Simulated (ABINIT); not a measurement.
Planning a run of ABINIT 10.8.3 on TlCl (Pm-3m). The input:

```
acell 3*1.0 Angstrom
rprim 
  3.834000000000 0.000000000000 0.000000000000
  0.000000000000 3.834000000000 0.000000000000
  0.000000000000 0.000000000000 3.834000000000
ntypat 2
znucl 81 17
natom 2
typat 1 2
xred 
  0.000000000000 0.000000000000 0.000000000000
  0.500000000000 0.500000000000 0.500000000000
pp_dirpath "pseudos"
pseudos "Tl.upf, Cl.upf"
ecut 34
ngkpt 4 4 4
nshiftk 1
shiftk 0 0 0
kptopt 1
chksymbreak 0
istwfk *1
occopt 1
irdwfk 1
optdriver 4
nband 56
gwcalctyp 28
ecutsigx 34
symsigma 0
nkptgw 10
kptgw 
  0.0000000000 0.0000000000 0.0000000000
  0.2500000000 0.0000000000 0.0000000000
  0.5000000000 0.0000000000 0.0000000000
  0.2500000000 0.2500000000 0.0000000000
  0.5000000000 0.2500000000 0.0000000000
  0.5000000000 0.5000000000 0.0000000000
  0.2500000000 0.2500000000 0.2500000000
  0.5000000000 0.2500000000 0.2500000000
  0.5000000000 0.5000000000 0.2500000000
  0.5000000000 0.5000000000 0.5000000000
bdgw 
  11 20
  11 20
  11 20
  11 20
  11 20
  11 20
  11 20
  11 20
  11 20
  11 20
ecuteps 4
irdscr 1
ppmodel 1
irdqps 1
rhoqpmix 0.3
indata_prefix "in"
outdata_prefix "out"
tmpdata_prefix "tmp"
```

The database entry behind the starting cell differs from later determinations by our own check (0.1 to 0.3 % short, probably kX units), so it need not match the best structure at ambient conditions.

```sh
OMP_NUM_THREADS=1 mpirun -n 4 abinit run.abi > log
```

Question: How long will it take on 4 MPI ranks of Arm Neoverse V1, shared host, and how much memory?

It took 65 s; on shared hardware allow 33 s to 2.2 min. Peak host memory was 1.1 GiB.

[Paths, hosts, dates, memory and timing lines, banners, echoed tables and standing remarks are left out of the program output.]

[Logs are printed without paths, hosts, clocks, repeated set-up lines and the standing remarks that a program may print on its own settings, such as how far it seeks lower states.]

[Runs of the session that timed out or met a known fault of the program may be left out.]

[Hosts, paths, dates, database ids (printed as entryN), source tags and the programs' standing remarks are cut or masked in the printed files.]

[G0W0 gaps are taken among the corrected bands and points alone; a level outside them can change the order at an edge.]

[Where the unnamed code stands beside ABINIT at settings called matched, ABINIT's density can come from a denser mesh and the files from another edition; pairs whose starting gaps differed by over 0.03 eV were left out, so agreement reads better than it is.]
